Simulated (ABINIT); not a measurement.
MgO (Fm-3m), treated twice.

Symmetry: Fm-3m, No. 225, cubic system. The conventional cell has a = 4.194 Å, b = 4.194 Å, c = 4.194 Å, α = 90.00°, β = 90.00°, γ = 90.00°. Nearest to Mg lie 6 O at 2.10 Å. Nearest to O lie 6 Mg at 2.10 Å. Farther neighbours and most contacts between anions are not listed.

```xyz
2
Lattice="0.0000 2.0970 2.0970 2.0970 0.0000 2.0970 2.0970 2.0970 0.0000" Properties=species:S:1:pos:R:3 pbc="T T T"
Mg    0.0000    0.0000    0.0000
O     2.0970    2.0970    2.0970
```

The cell and positions are those that the Materials Project relaxed with its own functionals (PBE, PBE+U or r2SCAN), kept fixed.

The first (ABINIT, G0W0 on PBE, norm-conserving files, 6×6×6 mesh, 163 bands, screening to 304.8 eV, Godby-Needs plasmon pole) moved the gap on the mesh from 4.89 eV to 7.27 eV.

Question: What gap does the second give (ABINIT, one-shot COHSEX on PBE, norm-conserving files, 6×6×6 mesh, 163 bands, screening to 304.8 eV, static)?

9.49 eV, that is +2.22 eV from the first. The static limit lacks the factor Z and usually overshoots.

In the one-shot COHSEX run levels were corrected at 1 k point alone, so a gap called «on the mesh» is the least over those, and an edge elsewhere would be missed.

Measured cost of this study's runs, whether or not they are used above (ABINIT, PBE, MgO, 2 atoms, k-mesh 6×6×6, cutoff 38 Ha), all on 4 MPI ranks of Arm Neoverse V1, shared host:

| run | bands | screening cutoff | frequencies | wall time |
| --- | --- | --- | --- | --- |
| states at fixed density | 171 | – | – | 11 s |
| screening | 163 | 11.2 Ha | plasmon pole | 2.5 min |
| G0W0 self-energy | 163 | 11.2 Ha | plasmon pole | 14 s |
| one-shot COHSEX self-energy | 163 | 11.2 Ha | – | 2.2 s |

Each time is that of one step. Some steps read the files of earlier runs, which need not all be listed here.

[Paths, hosts, dates, memory and timing lines, banners, echoed tables and standing remarks are left out of the program output.]

[Logs are printed without paths, hosts, clocks, repeated set-up lines and the standing remarks that a program may print on its own settings, such as how far it seeks lower states.]

[Runs of the session that timed out or met a known fault of the program may be left out.]

[Hosts, paths, dates, database ids (printed as entryN), source tags and the programs' standing remarks are cut or masked in the printed files.]

[G0W0 gaps are taken among the corrected bands and points alone; a level outside them can change the order at an edge.]

[Where the unnamed code stands beside ABINIT at settings called matched, ABINIT's density can come from a denser mesh and the files from another edition; pairs whose starting gaps differed by over 0.03 eV were left out, so agreement reads better than it is.]
